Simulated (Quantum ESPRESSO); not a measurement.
# Angle-resolved view of monolayer ScCl, part 9 of 12

Aim: the bands that angle-resolved photoemission would see on monolayer ScCl, and the vacuum level.

Quantum ESPRESSO 7.5; DFT, PBEsol, plane waves, ultrasoft GBRV pseudopotentials, scalar-relativistic.

So far, work function, upper face (eV): step 5 (planar potential and vacuum level) 4.49; step 9 (another cell) 4.66.

## 12. Constant-energy maps: self-consistent run

Analysers record intensity over the zone at fixed energy, so the same weights are taken on a square grid of wave vectors.

Input file scf.in:

```
&control
  calculation = 'scf'
  prefix = 'pes'
  outdir = './tmp'
  pseudo_dir = './pp'
  tprnfor = .true.
/
&system
  ibrav = 0
  nat = 4
  ntyp = 2
  ecutwfc = 40.0
  ecutrho = 200.0
  occupations = 'smearing'
  nbnd = 26
  smearing = 'fd'
  degauss = 0.00147
/
&electrons
  conv_thr = 2.4e-08
  mixing_beta = 0.3
  electron_maxstep = 120
  mixing_mode = 'local-TF'
/
ATOMIC_SPECIES
Cl 35.4500 cl_pbesol_v1.4.uspp.F.UPF
Sc 44.9559 sc_pbesol_v1.uspp.F.UPF
CELL_PARAMETERS angstrom
 3.410542070 -0.000000000 0.000000000
 -1.705271030 2.953616070 0.000000000
 0.000000000 0.000000000 20.801412000
ATOMIC_POSITIONS crystal
Cl 0.333333330 0.666666670 0.637099900
Sc 0.000000000 0.000000000 0.560257410
Sc 0.666666670 0.333333330 0.439742590
Cl 0.333333330 0.666666670 0.362900100
K_POINTS automatic
12 12 1 0 0 0
```

Started as:

```sh
$ OMP_NUM_THREADS=1 mpirun -n 4 pw.x -nk 4 -in scf.in > scf.out
```

Output:

```text
[banner, memory and clock lines left out]
Program PWSCF v.7.5 starts

          URL

     Message from routine setup:
     using ibrav=0 with symmetry is DISCOURAGED, use correct ibrav instead

     G-vector sticks info

     bravais-lattice index     =            0
     lattice parameter (alat)  =       6.4450  a.u.
     unit-cell volume          =    1414.0569 (a.u.)^3
     number of atoms/cell      =            4
     number of atomic types    =            2
     number of electrons       =        36.00
     number of Kohn-Sham states=           26
     kinetic-energy cutoff     =      40.0000  Ry
     charge density cutoff     =     200.0000  Ry
     scf convergence threshold =      2.4E-08
     mixing beta               =       0.3000
     number of iterations used =            8  local-TF  mixing
     Exchange-correlation= SLA  PW   PSX  PSC
                           (   1   4  10   8   0   0   0)

     celldm(1)=   6.444990  celldm(2)=   0.000000  celldm(3)=   0.000000
     celldm(4)=   0.000000  celldm(5)=   0.000000  celldm(6)=   0.000000

     crystal axes: (cart. coord. in units of alat)
               a(1) = (   1.000000  -0.000000   0.000000 )
               a(2) = (  -0.500000   0.866025   0.000000 )
               a(3) = (   0.000000   0.000000   6.099151 )

     reciprocal axes: (cart. coord. in units 2 pi/alat)
               b(1) = (  1.000000  0.577350 -0.000000 )
               b(2) = (  0.000000  1.154701 -0.000000 )
               b(3) = ( -0.000000 -0.000000  0.163957 )

     PseudoPot. # 1 for Cl read from file:
     ./pp/cl_pbesol_v1.4.uspp.F.UPF
     Pseudo is Ultrasoft + core correction, Zval =  7.0
     Generated by new atomic code, or converted to UPF format
     Using radial grid of  909 points,  6 beta functions with:
                l(1) =   0
                l(2) =   0
                l(3) =   1
                l(4) =   1
                l(5) =   2
                l(6) =   2
     Q(r) pseudized with  8 coefficients,  rinner =    1.300   1.300   1.300
                                                       1.300   1.300

     PseudoPot. # 2 for Sc read from file:
     ./pp/sc_pbesol_v1.uspp.F.UPF
     Pseudo is Ultrasoft + core correction, Zval = 11.0
     Generated by new atomic code, or converted to UPF format
     Using radial grid of  849 points,  6 beta functions with:
                l(1) =   0
                l(2) =   0
                l(3) =   1
                l(4) =   1
                l(5) =   2
                l(6) =   2
     Q(r) pseudized with  6 coefficients,  rinner =    1.200   1.200   1.200
                                                       1.200   1.200

     atomic species   valence    mass     pseudopotential
     Cl                7.00    35.45000     Cl( 1.00)
     Sc               11.00    44.95590     Sc( 1.00)

     12 Sym. Ops., with inversion, found ( 6 have fractional translation)

   Cartesian axes

     site n.     atom                  positions (alat units)
         1        Cl     tau(   1) = (  -0.0000000   0.5773503   3.8857687  )
         2        Sc     tau(   2) = (   0.0000000   0.0000000   3.4170947  )
         3        Sc     tau(   3) = (   0.5000000   0.2886751   2.6820566  )
         4        Cl     tau(   4) = (  -0.0000000   0.5773503   2.2133826  )

     number of k points=    19  Fermi-Dirac smearing, width (Ry)=  0.0015
                       cart. coord. in units 2pi/alat
        k(    1) = (   0.0000000   0.0000000   0.0000000), wk =   0.0138889
        k(    2) = (   0.0000000   0.0962250   0.0000000), wk =   0.0833333
        k(    3) = (   0.0000000   0.1924501   0.0000000), wk =   0.0833333
        k(    4) = (   0.0000000   0.2886751   0.0000000), wk =   0.0833333
        k(    5) = (   0.0000000   0.3849002   0.0000000), wk =   0.0833333
        k(    6) = (   0.0000000   0.4811252   0.0000000), wk =   0.0833333
        k(    7) = (   0.0000000  -0.5773503   0.0000000), wk =   0.0416667
        k(    8) = (   0.0833333   0.1443376   0.0000000), wk =   0.0833333
        k(    9) = (   0.0833333   0.2405626   0.0000000), wk =   0.1666667
        k(   10) = (   0.0833333   0.3367877   0.0000000), wk =   0.1666667
        k(   11) = (   0.0833333   0.4330127   0.0000000), wk =   0.1666667
        k(   12) = (   0.0833333   0.5292377   0.0000000), wk =   0.1666667
        k(   13) = (   0.1666667   0.2886751   0.0000000), wk =   0.0833333
        k(   14) = (   0.1666667   0.3849002   0.0000000), wk =   0.1666667
        k(   15) = (   0.1666667   0.4811252   0.0000000), wk =   0.1666667
        k(   16) = (   0.1666667   0.5773503   0.0000000), wk =   0.0833333
        k(   17) = (   0.2500000   0.4330127   0.0000000), wk =   0.0833333
        k(   18) = (   0.2500000   0.5292377   0.0000000), wk =   0.1666667
        k(   19) = (   0.3333333   0.5773503   0.0000000), wk =   0.0277778

     Dense  grid:    67707 G-vectors     FFT dimensions: (  30,  30, 180)

     Smooth grid:    48129 G-vectors     FFT dimensions: (  27,  27, 160)

     Check: negative core charge=   -0.000002

     Initial potential from superposition of free atoms

     starting charge      35.9955, renormalised to      36.0000

     negative rho (up, down):  2.909E-02 0.000E+00
     Starting wfcs are   34 randomized atomic wfcs

     per-process dynamical memory:    57.9 Mb

     Self-consistent Calculation

     iteration #  1     ecut=    40.00 Ry     beta= 0.30
     Davidson diagonalization with overlap
     ethr =  1.00E-02,  avg # of iterations =  2.0

     Threshold (ethr) on eigenvalues was too large:
     Diagonalizing with lowered threshold

     Davidson diagonalization with overlap
     ethr =  4.45E-04,  avg # of iterations =  2.9

     negative rho (up, down):  2.859E-02 0.000E+00

     total energy              =    -255.34764061 Ry
     estimated scf accuracy    <       0.20731943 Ry

     iteration #  2     ecut=    40.00 Ry     beta= 0.30
     Davidson diagonalization with overlap
     ethr =  5.76E-04,  avg # of iterations =  1.0

     negative rho (up, down):  2.937E-02 0.000E+00

     total energy              =    -255.28629274 Ry
     estimated scf accuracy    <       0.16370057 Ry

     iteration #  3     ecut=    40.00 Ry     beta= 0.30
     Davidson diagonalization with overlap
     ethr =  4.55E-04,  avg # of iterations =  3.2

     negative rho (up, down):  2.864E-02 0.000E+00

     total energy              =    -255.31219959 Ry
     estimated scf accuracy    <       0.02914931 Ry

     iteration #  4     ecut=    40.00 Ry     beta= 0.30
     Davidson diagonalization with overlap
[...]
estimated scf accuracy    <       0.00390545 Ry

     iteration #  6     ecut=    40.00 Ry     beta= 0.30
     Davidson diagonalization with overlap
     ethr =  1.08E-05,  avg # of iterations =  4.3

     negative rho (up, down):  2.882E-02 0.000E+00

     total energy              =    -255.31299887 Ry
     estimated scf accuracy    <       0.00332429 Ry

     iteration #  7     ecut=    40.00 Ry     beta= 0.30
     Davidson diagonalization with overlap
     ethr =  9.23E-06,  avg # of iterations =  2.0

     negative rho (up, down):  2.831E-02 0.000E+00

     total energy              =    -255.31291751 Ry
     estimated scf accuracy    <       0.00127243 Ry

     iteration #  8     ecut=    40.00 Ry     beta= 0.30
     Davidson diagonalization with overlap
     ethr =  3.53E-06,  avg # of iterations =  3.7

     negative rho (up, down):  3.408E-02 0.000E+00

     total energy              =    -255.31302706 Ry
     estimated scf accuracy    <       0.00078844 Ry

     iteration #  9     ecut=    40.00 Ry     beta= 0.30
     Davidson diagonalization with overlap
     ethr =  2.19E-06,  avg # of iterations =  3.4

     negative rho (up, down):  3.091E-02 0.000E+00

     total energy              =    -255.31309960 Ry
     estimated scf accuracy    <       0.00014504 Ry

     iteration # 10     ecut=    40.00 Ry     beta= 0.30
     Davidson diagonalization with overlap
     ethr =  4.03E-07,  avg # of iterations =  2.4

     negative rho (up, down):  3.030E-02 0.000E+00

     total energy              =    -255.31311275 Ry
     estimated scf accuracy    <       0.00008273 Ry

     iteration # 11     ecut=    40.00 Ry     beta= 0.30
     Davidson diagonalization with overlap
     ethr =  2.30E-07,  avg # of iterations =  2.0

     negative rho (up, down):  2.921E-02 0.000E+00

     total energy              =    -255.31312429 Ry
     estimated scf accuracy    <       0.00001458 Ry

     iteration # 12     ecut=    40.00 Ry     beta= 0.30
     Davidson diagonalization with overlap
     ethr =  4.05E-08,  avg # of iterations =  3.1

     negative rho (up, down):  2.921E-02 0.000E+00

     total energy              =    -255.31312585 Ry
     estimated scf accuracy    <       0.00000409 Ry

     iteration # 13     ecut=    40.00 Ry     beta= 0.30
     Davidson diagonalization with overlap
     ethr =  1.14E-08,  avg # of iterations =  2.1

     negative rho (up, down):  2.921E-02 0.000E+00

     total energy              =    -255.31312645 Ry
     estimated scf accuracy    <       0.00000029 Ry

     iteration # 14     ecut=    40.00 Ry     beta= 0.30
     Davidson diagonalization with overlap
     ethr =  7.93E-10,  avg # of iterations =  5.1

     negative rho (up, down):  2.920E-02 0.000E+00

     total energy              =    -255.31312664 Ry
     estimated scf accuracy    <       0.00000012 Ry

     iteration # 15     ecut=    40.00 Ry     beta= 0.30
     Davidson diagonalization with overlap
     ethr =  3.29E-10,  avg # of iterations =  2.1

     negative rho (up, down):  2.920E-02 0.000E+00

     End of self-consistent calculation

          k = 0.0000 0.0000 0.0000 (  6091 PWs)   bands (ev):

   -48.5577 -48.5191 -27.4113 -27.1944 -27.1900 -27.1900 -27.1499 -27.1499
   -16.2075 -16.1897  -5.2578  -4.9461  -3.0605  -3.0605  -3.0297  -3.0297
    -1.1425   0.8495   2.2844   2.2844   2.3813   2.8335   2.8335   3.1070
     3.1070   4.0899

          k = 0.0000 0.0962 0.0000 (  6075 PWs)   bands (ev):

   -48.5554 -48.5180 -27.4049 -27.2267 -27.1945 -27.1741 -27.1649 -27.1524
   -16.1711 -16.1554  -5.1831  -4.8939  -3.3013  -3.2809  -3.0995  -3.0682
    -1.0466   0.8558   2.1096   2.3042   2.4355   2.7928   2.8910   3.1056
     3.1978   3.9989

          k = 0.0000 0.1925 0.0000 (  6087 PWs)   bands (ev):

   -48.5491 -48.5151 -27.3880 -27.2761 -27.2103 -27.2067 -27.1641 -27.1594
   -16.0703 -16.0598  -4.9810  -4.7560  -3.9107  -3.8276  -3.2035  -3.1731
    -0.8707   0.8372   1.7439   2.3988   2.4101   2.8342   3.0639   3.2149
     3.4100   4.0606

          k = 0.0000 0.2887 0.0000 (  6075 PWs)   bands (ev):

   -48.5401 -48.5114 -27.3702 -27.3338 -27.2611 -27.2228 -27.1694 -27.1648
   -15.9290 -15.9236  -4.7187  -4.6306  -4.5889  -4.4259  -3.3405  -3.3141
    -0.6696   0.7738   1.3544   2.2071   2.5809   3.1216   3.3438   3.4752
     3.6578   4.3460

          k = 0.0000 0.3849 0.0000 (  6049 PWs)   bands (ev):

   -48.5305 -48.5083 -27.3898 -27.3780 -27.2789 -27.2386 -27.1797 -27.1730
   -15.7835 -15.7795  -5.1776  -5.1144  -4.4635  -4.3707  -3.4734  -3.4505
    -0.3893   0.6844   1.0367   1.9925   2.7809   3.5586   3.6847   3.8534
     3.9132   4.4442

          k = 0.0000 0.4811 0.0000 (  6030 PWs)   bands (ev):

   -48.5227 -48.5069 -27.4278 -27.4099 -27.2596 -27.2500 -27.1873 -27.1873
[...]
4.2469   4.5081

          k = 0.0000-0.5774 0.0000 (  6006 PWs)   bands (ev):

[...]
4.4363   4.5301

          k = 0.0833 0.1443 0.0000 (  6091 PWs)   bands (ev):

[...]
3.3174   4.1379

          k = 0.0833 0.2406 0.0000 (  6084 PWs)   bands (ev):

[...]
3.5771   4.1726

          k = 0.0833 0.3368 0.0000 (  6066 PWs)   bands (ev):

[...]
3.9238   4.2951

          k = 0.0833 0.4330 0.0000 (  6022 PWs)   bands (ev):

[...]
4.2179   4.4530

          k = 0.0833 0.5292 0.0000 (  6012 PWs)   bands (ev):

[...]
4.3695   4.5533

          k = 0.1667 0.2887 0.0000 (  6053 PWs)   bands (ev):

[...]
3.9388   4.1822

          k = 0.1667 0.3849 0.0000 (  6032 PWs)   bands (ev):

[...]
4.2357   4.3844

          k = 0.1667 0.4811 0.0000 (  6017 PWs)   bands (ev):

[...]
4.3553   4.5928

          k = 0.1667 0.5774 0.0000 (  6004 PWs)   bands (ev):

[...]
4.2982   4.6706

          k = 0.2500 0.4330 0.0000 (  6004 PWs)   bands (ev):

[...]
-15.6322 -15.6320  -5.2649  -5.2397  -4.2749  -4.2656  -4.2405  -4.1603
     0.0582   0.7609   0.8081   2.7894   2.8414   3.0552   3.5709   4.3277
     4.3406   4.6182

          k = 0.2500 0.5292 0.0000 (  6027 PWs)   bands (ev):

   -48.5141 -48.5075 -27.4013 -27.3784 -27.3359 -27.2801 -27.2129 -27.1884
   -15.5761 -15.5752  -5.2848  -5.2819  -4.5242  -4.4979  -4.1785  -4.1403
     0.3188   0.7022   0.7606   2.7344   2.9861   3.3755   3.7974   4.0943
     4.2291   4.8435

          k = 0.3333 0.5774 0.0000 (  6024 PWs)   bands (ev):

   -48.5100 -48.5100 -27.3860 -27.3609 -27.3609 -27.3055 -27.1998 -27.1998
   -15.5559 -15.5542  -5.1077  -5.1077  -4.8125  -4.8125  -4.1591  -4.1193
     0.4020   0.7363   0.7363   3.0510   3.0510   3.2823   3.8295   3.8295
     4.1382   5.0097

     the Fermi energy is     0.7761 ev

!    total energy              =    -255.31312666 Ry
     estimated scf accuracy    <          8.4E-09 Ry
     smearing contrib. (-TS)   =      -0.00117805 Ry
     internal energy E=F+TS    =    -255.31194860 Ry

     The total energy is F=E-TS. E is the sum of the following terms:
     one-electron contribution =   -1342.91691955 Ry
     hartree contribution      =     672.04950242 Ry
     xc contribution           =     -45.21900633 Ry
     ewald contribution        =     460.77447485 Ry

     convergence has been achieved in  15 iterations

     negative rho (up, down):  2.920E-02 0.000E+00

     Forces acting on atoms (cartesian axes, Ry/au):

     atom    1 type  1   force =     0.00000000   -0.00000000    0.00355276
     atom    2 type  2   force =    -0.00000000   -0.00000000    0.00110034
     atom    3 type  2   force =    -0.00000000   -0.00000000   -0.00110034
     atom    4 type  1   force =     0.00000000   -0.00000000   -0.00355276

     Total force =     0.005260     Total SCF correction =     0.000340

     XML data file, charge density, pseudopotentials, collected wavefunctions

                                        0.00s GPU  (     322 calls)
```

Run time: 25 s. Hardware: 4 MPI ranks of Intel Xeon 6975P-C (Granite Rapids), shared host.

This step gave:

* free energy: -3473.7121 eV
* Fermi energy: 0.7761 eV

(Continued in part 10 of 12.)

[Logs are printed without paths, hosts, clocks, repeated set-up lines and the standing remarks that a program may print on its own settings, such as how far it seeks lower states.]

[Hosts, paths, dates, database ids (printed as entryN), source tags and the programs' standing remarks are cut or masked in the printed files.]

[Maps of the electrostatic potential energy from the unnamed code leave out the sawtooth potential of an applied field or a dipole correction, so their vacuum need not be flat; work functions include it.]
